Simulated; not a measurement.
# ZrO2 (Pca2_1): the host for defect calculations, part 4 of 4

Before any defect goes in: ZrO2 (Pca2_1) at rest, and how it screens a charge.

Plane-wave PAW DFT, PBEsol; relaxation of the host's cell and atoms; PAW set soft_1 (the session's first sound run).

So far. Step 3 (Dielectric tensors of the host): The principal values of the electronic dielectric tensor are 5.41, 5.43 and 5.73. The principal values of the static dielectric tensor are 22.67, 27.41 and 29.02.

### 5. Defect free supercell relaxed from displaced atoms

This step: plane-wave PAW DFT, PBEsol; relaxation of the defect-free supercell from random displacements, a test of the host's stability; PAW set soft_1.

pristine.rattled/input.yaml

```yaml
crystal:
  lattice:
    - [10.5137446382, 0.0, 0.0]
    - [5.2568723191, 10.1001495992, 0.0]
    - [0.0, 0.0, 10.1411094273]
  atoms:
    - { symbol: Zr, position: [0.0824308315, 0.8664134851, 0.3736626076] }
    - { symbol: Zr, position: [0.3324308315, 0.3664134851, 0.3736626076] }
    - { symbol: Zr, position: [0.1988443166, 0.1335865149, 0.3736626076] }
    - { symbol: Zr, position: [0.4488443166, 0.6335865149, 0.3736626076] }
    - { symbol: Zr, position: [0.1675691685, 0.6335865149, 0.1236626076] }
    - { symbol: Zr, position: [0.4175691685, 0.1335865149, 0.1236626076] }
    - { symbol: Zr, position: [0.0511556834, 0.3664134851, 0.1236626076] }
    - { symbol: Zr, position: [0.3011556834, 0.8664134851, 0.1236626076] }
    - { symbol: O, position: [0.2504575018, 0.7309417474, 0.2500385948] }
    - { symbol: O, position: [0.5004575018, 0.2309417474, 0.2500385948] }
    - { symbol: O, position: [0.2010587283, 0.9650224252, 0.3042992925] }
    - { symbol: O, position: [0.4510587282, 0.4650224252, 0.3042992925] }
    - { symbol: O, position: [0.1660811534, 0.5349775748, 0.3042992925] }
    - { symbol: O, position: [0.4160811534, 0.0349775748, 0.3042992925] }
    - { symbol: O, position: [0.2313992492, 0.2690582526, 0.2500385948] }
    - { symbol: O, position: [0.4813992492, 0.7690582526, 0.2500385948] }
    - { symbol: O, position: [0.0839188466, 0.9650224252, 0.0542992925] }
    - { symbol: O, position: [0.3339188466, 0.4650224252, 0.0542992925] }
    - { symbol: O, position: [-0.0004575018, 0.7690582526, 3.85948e-05] }
    - { symbol: O, position: [0.2495424982, 0.2690582526, 3.85948e-05] }
    - { symbol: O, position: [0.0489412718, 0.5349775748, 0.0542992925] }
    - { symbol: O, position: [0.2989412718, 0.0349775748, 0.0542992925] }
    - { symbol: O, position: [0.0186007508, 0.2309417474, 3.85948e-05] }
    - { symbol: O, position: [0.2686007508, 0.7309417474, 3.85948e-05] }
    - { symbol: Zr, position: [0.0824308315, 0.8664134851, 0.8736626076] }
    - { symbol: Zr, position: [0.3324308315, 0.3664134851, 0.8736626076] }
    - { symbol: Zr, position: [0.1988443166, 0.1335865149, 0.8736626076] }
    - { symbol: Zr, position: [0.4488443166, 0.6335865149, 0.8736626076] }
    - { symbol: Zr, position: [0.1675691685, 0.6335865149, 0.6236626076] }
    - { symbol: Zr, position: [0.4175691685, 0.1335865149, 0.6236626076] }
[... 60 atom lines left out ...]
    - { symbol: O, position: [0.4995424982, 0.7690582526, 0.5000385948] }
    - { symbol: O, position: [0.7495424982, 0.2690582526, 0.5000385948] }
    - { symbol: O, position: [0.5489412718, 0.5349775748, 0.5542992925] }
    - { symbol: O, position: [0.7989412718, 0.0349775748, 0.5542992925] }
    - { symbol: O, position: [0.5186007508, 0.2309417474, 0.5000385948] }
    - { symbol: O, position: [0.7686007508, 0.7309417474, 0.5000385948] }
basis:
  ecutwfc: 420
  xc_grid: 2
hamiltonian:
  xc: pbesol
  pseudopotentials: { kind: paw, paw: { folder: soft_1 }, xc_functional: pbe }
kpoints:
  mp_grid: { grid: [1, 1, 1], shift: [0.25, 0.25, 0.25] }
scf:
  occupations: { method: fermi_dirac, width: 0.01 }
  max_iter: 80
output:
  forces: true
relax:
  f_tol: 0.01
  max_steps: 120
  random_displacement: { amplitude: 0.08, seed: 1726 }
checkpoint:
  write: "../pristine.rattled.run"
  compress: false
  write_wavefunctions: false
  write_every: 100000
```

Launch:

```sh
$ dft run input.yaml --threads 8 --pin off --max-ram 22609MiB --backend cpu --events-out ev --progress --plain --runs-dir out
```

Numbers of over 12 decimals in the logs are rounded to 6 here.

What it wrote:

```text
[...]
Crystal: 96 atoms, lattice volume = 1076.888 Å³
Basis set: ecut = 420 eV, 21045 PW (Γ), exchange–correlation on 144×160×144 points (8 copies of the dense FFT grid, shifted against one another)
Bands: 480, of which v1, the nominal top of the filled ones, is band 384 counted from 1 (383 counted from 0)
Symmetry: 1 space group operations
k-points: 1
[...]
SCF iter   1: F=—  HF=-168181.744186 eV  |F-HF|=—  |Δ(HF+E_count)|=         —  Δρ=5.41e-2  dr2=2.67e1  ethr=3.10e-3  ⟨swp⟩=5.0  Hψ=1707  notcnv=0  defer=66
[...]
SCF iter   9: F=-168179.097412 eV  HF=-168179.097412 eV  |F-HF|=3.85e-7  |Δ(HF+E_count)|=   1.04e-6  Δρ=1.56e-5  dr2=2.30e-6  ethr=3.26e-10  ⟨swp⟩=2.0  Hψ=1514  notcnv=0
SCF 1 converged in 9 iterations: F = -168179.097412 eV  dr2 = 2.30e-6
[...]
relax step   1: F+E_penalty+E_count = -168179.09741226 eV  Δ(F+E_penalty+E_count) = +0.000e0 eV  max|allowed force component| = 3.568e0 eV/Å  Δτ_max = 0.0000 Å  (9 SCF iters, dr2 threshold 2.50e-6 eV, accepted)
[...]
relax step   2: F+E_penalty+E_count = -168182.48115876 eV  Δ(F+E_penalty+E_count) = -3.384e0 eV  max|allowed force component| = 1.210e0 eV/Å  Δτ_max = 0.1790 Å  (7 SCF iters, dr2 threshold 1.00e-4 eV, accepted)
relax step   3: F+E_penalty+E_count = -168184.03595877 eV  Δ(F+E_penalty+E_count) = -1.555e0 eV  max|allowed force component| = 5.922e-2 eV/Å  Δτ_max = 0.1055 Å  (6 SCF iters, dr2 threshold 9.15e-5 eV, accepted)
relax step   4: F+E_penalty+E_count = -168184.03598525 eV  Δ(F+E_penalty+E_count) = -2.647e-5 eV  max|allowed force component| = 5.923e-2 eV/Å  Δτ_max = 0.0000 Å  (5 SCF iters, accepted)
relax step   5: F+E_penalty+E_count = -168184.03990404 eV  Δ(F+E_penalty+E_count) = -3.919e-3 eV  max|allowed force component| = 5.502e-3 eV/Å  Δτ_max = 0.0108 Å  (7 SCF iters, dr2 threshold 2.19e-7 eV, accepted)
[...]
SCF iter   3: F=-168184.039904 eV  HF=-168184.039904 eV  |F-HF|=8.44e-10  |Δ(HF+E_count)|=   1.14e-9  Δρ=3.99e-7  dr2=1.49e-9  ethr=1.00e-12  ⟨swp⟩=1.0  Hψ=1046  notcnv=0
SCF 6 converged in 3 iterations: F = -168184.039904 eV  dr2 = 1.49e-9
relax step   6: F+E_penalty+E_count = -168184.03990405 eV  Δ(F+E_penalty+E_count) = -2.066e-9 eV  max|allowed force component| = 5.503e-3 eV/Å  Δτ_max = 0.0000 Å  (3 SCF iters, accepted)
SCF converged after 3 iterations
Free energy (F): -168184.039904 eV
[...]
Internal energy: -168184.039904 eV  (E = F + TS)
E sigma→0 (E₀):  -168184.039904 eV
Fermi energy:    13.034226 eV
[...]
--- Forces (eV/Å), atoms counted from 1 ---
  atom   1  Zr     0.00192720    -0.00027721    -0.00121749
  atom   2  Zr     0.00148561    -0.00053581     0.00252849
  atom   3  Zr     0.00119810    -0.00166515     0.00105858
  atom   4  Zr     0.00134931     0.00294339    -0.00097230
  atom   5  Zr     0.00154057     0.00277816     0.00493718
  atom   6  Zr     0.00097965    -0.00157951     0.00061219
  atom   7  Zr     0.00212755    -0.00008745    -0.00039098
  atom   8  Zr    -0.00277453    -0.00034939    -0.00071155
  atom   9  O     -0.00270781     0.00012496    -0.00008650
  atom  10  O      0.00084185    -0.00126140     0.00138439
  atom  11  O     -0.00063592    -0.00101850     0.00010900
  atom  12  O      0.00130243    -0.00180353    -0.00344839
  atom  13  O      0.00060731     0.00231240    -0.00197133
  atom  14  O     -0.00029269     0.00282520    -0.00134102
  atom  15  O     -0.00234553    -0.00004957     0.00025921
  atom  16  O     -0.00136268    -0.00012006    -0.00051632
  atom  17  O     -0.00305952    -0.00333405    -0.00344529
  atom  18  O     -0.00136792    -0.00350489     0.00040852
  atom  19  O      0.00078007    -0.00229132    -0.00130098
  atom  20  O      0.00027722     0.00093757     0.00081512
  atom  21  O      0.00045568     0.00148243    -0.00017378
  atom  22  O      0.00212799     0.00108526    -0.00113088
  atom  23  O     -0.00246460    -0.00134259     0.00005700
  atom  24  O      0.00168564     0.00132395     0.00131042
  atom  25  Zr     0.00147973    -0.00190856     0.00307859
  atom  26  Zr     0.00355992    -0.00218742    -0.00044122
  atom  27  Zr     0.00166499     0.00246419     0.00009195
  atom  28  Zr     0.00050206    -0.00128318    -0.00016846
  atom  29  Zr     0.00092060     0.00097991     0.00124663
  atom  30  Zr    -0.00043218    -0.00108625    -0.00067588
  atom  31  Zr    -0.00222484     0.00023045    -0.00063198
  atom  32  Zr    -0.00323164     0.00165402    -0.00397383
  atom  33  O     -0.00230303     0.00063251    -0.00106559
  atom  34  O     -0.00089263    -0.00017840    -0.00090173
  atom  35  O     -0.00228843    -0.00340311     0.00279505
  atom  36  O     -0.00002646    -0.00186147     0.00176173
  atom  37  O     -0.00067263     0.00181016    -0.00055146
  atom  38  O     -0.00012014     0.00109317     0.00295307
  atom  39  O     -0.00038676    -0.00018243     0.00170640
  atom  40  O     -0.00009347    -0.00050674    -0.00095725
[...]
atom  85  O     -0.00033672     0.00246274    -0.00090899
  atom  86  O     -0.00162567     0.00474174     0.00076614
  atom  87  O      0.00039483    -0.00048687     0.00074640
  atom  88  O      0.00226658    -0.00015591    -0.00040458
  atom  89  O     -0.00118154    -0.00224456    -0.00059064
  atom  90  O      0.00190740    -0.00386527     0.00070494
  atom  91  O     -0.00005060    -0.00153285    -0.00008346
  atom  92  O      0.00195469     0.00075037     0.00173986
  atom  93  O      0.00138409     0.00317083    -0.00027210
  atom  94  O      0.00054043    -0.00126054     0.00126560
  atom  95  O      0.00056080     0.00038157    -0.00164891
  atom  96  O      0.00045211     0.00168101    -0.00072180
  max |Σ_I F_I| component: 1.97e-5 eV/Å
--- Relaxed structure (6 steps of the walk, 6 accepted, 0 SCFs on fresh bases) ---
  F+E_penalty+E_count = -168184.03990405 eV   max|allowed force component| = 5.503e-3 eV/Å
  atoms:
    - { symbol: Zr, position: [0.082412, 0.865768, 0.374179] }
    - { symbol: Zr, position: [0.332379, 0.365769, 0.374121] }
    - { symbol: Zr, position: [0.198936, 0.132894, 0.374155] }
    - { symbol: Zr, position: [0.448951, 0.632847, 0.374209] }
    - { symbol: Zr, position: [0.167762, 0.632951, 0.124135] }
    - { symbol: Zr, position: [0.417740, 0.132974, 0.124150] }
    - { symbol: Zr, position: [0.051189, 0.365846, 0.124147] }
    - { symbol: Zr, position: [0.301245, 0.865829, 0.124193] }
    - { symbol: O, position: [0.250330, 0.730411, 0.250587] }
    - { symbol: O, position: [0.500299, 0.230436, 0.250552] }
    - { symbol: O, position: [0.200869, 0.964555, 0.304544] }
    - { symbol: O, position: [0.450857, 0.464548, 0.304563] }
    - { symbol: O, position: [0.166077, 0.534182, 0.304440] }
    - { symbol: O, position: [0.416093, 0.034181, 0.304433] }
    - { symbol: O, position: [0.231371, 0.268327, 0.250557] }
    - { symbol: O, position: [0.481376, 0.768294, 0.250618] }
    - { symbol: O, position: [0.083998, 0.964519, 0.054457] }
    - { symbol: O, position: [0.333964, 0.464549, 0.054443] }
    - { symbol: O, position: [-0.000247, 0.768351, 0.000607] }
    - { symbol: O, position: [0.249781, 0.268307, 0.000556] }
    - { symbol: O, position: [0.049153, 0.534196, 0.054538] }
    - { symbol: O, position: [0.299107, 0.034212, 0.054567] }
    - { symbol: O, position: [0.018745, 0.230426, 0.000549] }
    - { symbol: O, position: [0.268727, 0.730398, 0.000557] }
    - { symbol: Zr, position: [0.082388, 0.865790, 0.874131] }
    - { symbol: Zr, position: [0.332362, 0.365809, 0.874145] }
    - { symbol: Zr, position: [0.198933, 0.132875, 0.874166] }
    - { symbol: Zr, position: [0.448928, 0.632879, 0.874169] }
    - { symbol: Zr, position: [0.167767, 0.632930, 0.624166] }
    - { symbol: Zr, position: [0.417752, 0.132958, 0.624148] }
    - { symbol: Zr, position: [0.051187, 0.365850, 0.624164] }
    - { symbol: Zr, position: [0.301230, 0.865850, 0.624180] }
    - { symbol: O, position: [0.250283, 0.730448, 0.750585] }
    - { symbol: O, position: [0.500254, 0.230454, 0.750586] }
    - { symbol: O, position: [0.200822, 0.964613, 0.804472] }
    - { symbol: O, position: [0.450794, 0.464614, 0.804453] }
    - { symbol: O, position: [0.166067, 0.534205, 0.804450] }
    - { symbol: O, position: [0.416066, 0.034171, 0.804391] }
    - { symbol: O, position: [0.231324, 0.268319, 0.750561] }
    - { symbol: O, position: [0.481333, 0.768324, 0.750622] }
    - { symbol: O, position: [0.083925, 0.964530, 0.554480] }
    - { symbol: O, position: [0.333920, 0.464526, 0.554423] }
    - { symbol: O, position: [-0.000229, 0.768295, 0.500618] }
    - { symbol: O, position: [0.249746, 0.268328, 0.500578] }
    - { symbol: O, position: [0.049145, 0.534166, 0.554548] }
    - { symbol: O, position: [0.299134, 0.034190, 0.554493] }
    - { symbol: O, position: [0.018706, 0.230423, 0.500557] }
    - { symbol: O, position: [0.268721, 0.730418, 0.500576] }
    - { symbol: Zr, position: [0.582382, 0.865782, 0.374180] }
    - { symbol: Zr, position: [0.832420, 0.365760, 0.374133] }
    - { symbol: Zr, position: [0.698964, 0.132874, 0.374150] }
    - { symbol: Zr, position: [0.948952, 0.632870, 0.374179] }
    - { symbol: Zr, position: [0.667762, 0.632933, 0.124180] }
    - { symbol: Zr, position: [0.917806, 0.132898, 0.124139] }
    - { symbol: Zr, position: [0.551235, 0.365831, 0.124176] }
    - { symbol: Zr, position: [0.801225, 0.865833, 0.124211] }
    - { symbol: O, position: [0.750303, 0.730420, 0.250618] }
    - { symbol: O, position: [1.000339, 0.230405, 0.250573] }
    - { symbol: O, position: [0.700876, 0.964550, 0.304554] }
    - { symbol: O, position: [0.950841, 0.464572, 0.304477] }
    - { symbol: O, position: [0.666080, 0.534154, 0.304419] }
    - { symbol: O, position: [0.916107, 0.034147, 0.304400] }
    - { symbol: O, position: [0.731377, 0.268303, 0.250568] }
    - { symbol: O, position: [0.981369, 0.768314, 0.250610] }
[...]
- { symbol: Zr, position: [0.582373, 0.865794, 0.874190] }
    - { symbol: Zr, position: [0.832347, 0.365765, 0.874154] }
    - { symbol: Zr, position: [0.698906, 0.132864, 0.874163] }
    - { symbol: Zr, position: [0.948925, 0.632887, 0.874192] }
    - { symbol: Zr, position: [0.667784, 0.632952, 0.624187] }
    - { symbol: Zr, position: [0.917735, 0.132966, 0.624165] }
    - { symbol: Zr, position: [0.551184, 0.365847, 0.624129] }
    - { symbol: Zr, position: [0.801227, 0.865836, 0.624175] }
[...]
- { symbol: O, position: [0.666081, 0.534178, 0.804438] }
    - { symbol: O, position: [0.916079, 0.034150, 0.804409] }
    - { symbol: O, position: [0.731308, 0.268308, 0.750568] }
    - { symbol: O, position: [0.981319, 0.768310, 0.750608] }
    - { symbol: O, position: [0.583947, 0.964512, 0.554472] }
    - { symbol: O, position: [0.833897, 0.464540, 0.554408] }
    - { symbol: O, position: [0.499789, 0.768302, 0.500617] }
    - { symbol: O, position: [0.749753, 0.268303, 0.500548] }
    - { symbol: O, position: [0.549123, 0.534195, 0.554571] }
    - { symbol: O, position: [0.799116, 0.034213, 0.554531] }
    - { symbol: O, position: [0.518717, 0.230388, 0.500551] }
    - { symbol: O, position: [0.768753, 0.730384, 0.500596] }
```

It took 85 s on 8 threads of Arm Neoverse V2, shared host; peak memory 2.7 GiB; 11 min of CPU time.

The steps of the relaxation:

| step | energy less that of the first step (eV) | largest force component (eV/Å) |
| --- | --- | --- |
| 1 | 0.0000 | 3.5682 |
| 2 | -3.3837 | 1.2100 |
| 3 | -4.9385 | 0.0592 |
| 4 | -4.9386 | 0.0592 |
| 5 | -4.9425 | 0.0055 |
| 6 | -4.9425 | 0.0055 |

The relaxation ends 51 meV an atom lower than the displaced start, with a largest force component of 0.0055 eV/Å.

### 6. Summary of results

```json
{
 "primitive cell vectors, lengths": "5.257, 5.050, 5.071 Å",
 "electronic dielectric constant": "principal values (5.41, 5.43, 5.73)",
 "static dielectric constant": "principal values (22.67, 27.41, 29.02)",
 "gap on the k-mesh of the response run (PBEsol)": "3.87 eV",
 "supercell relaxed in its symmetry less the displaced and relaxed one": "0.000 eV"
}
```

In words: Step 5: The energy fell by 4.942 eV from the randomly displaced start; the atoms end within 0.005 Å of the sites as typed, once the mean shift is taken out. The displaced cell ends within 0.01 eV of the symmetric one relaxed in its symmetry, so no lower structure shows in this supercell. The k-mesh can miss the band edges, so this gap is an upper bound at this level. All at zero temperature.

[Logs are printed without paths, hosts, clocks, repeated set-up lines and the standing remarks that a program may print on its own settings, such as how far it seeks lower states.]

[Hosts, paths, dates, database ids (printed as entryN), source tags and the programs' standing remarks are cut or masked in the printed files.]

[Runs of the host that timed out are not shown.]

[For some hosts the program warned that the k-mesh of the response run may be too coarse for force constants and the static dielectric constant; such warnings are not always shown.]
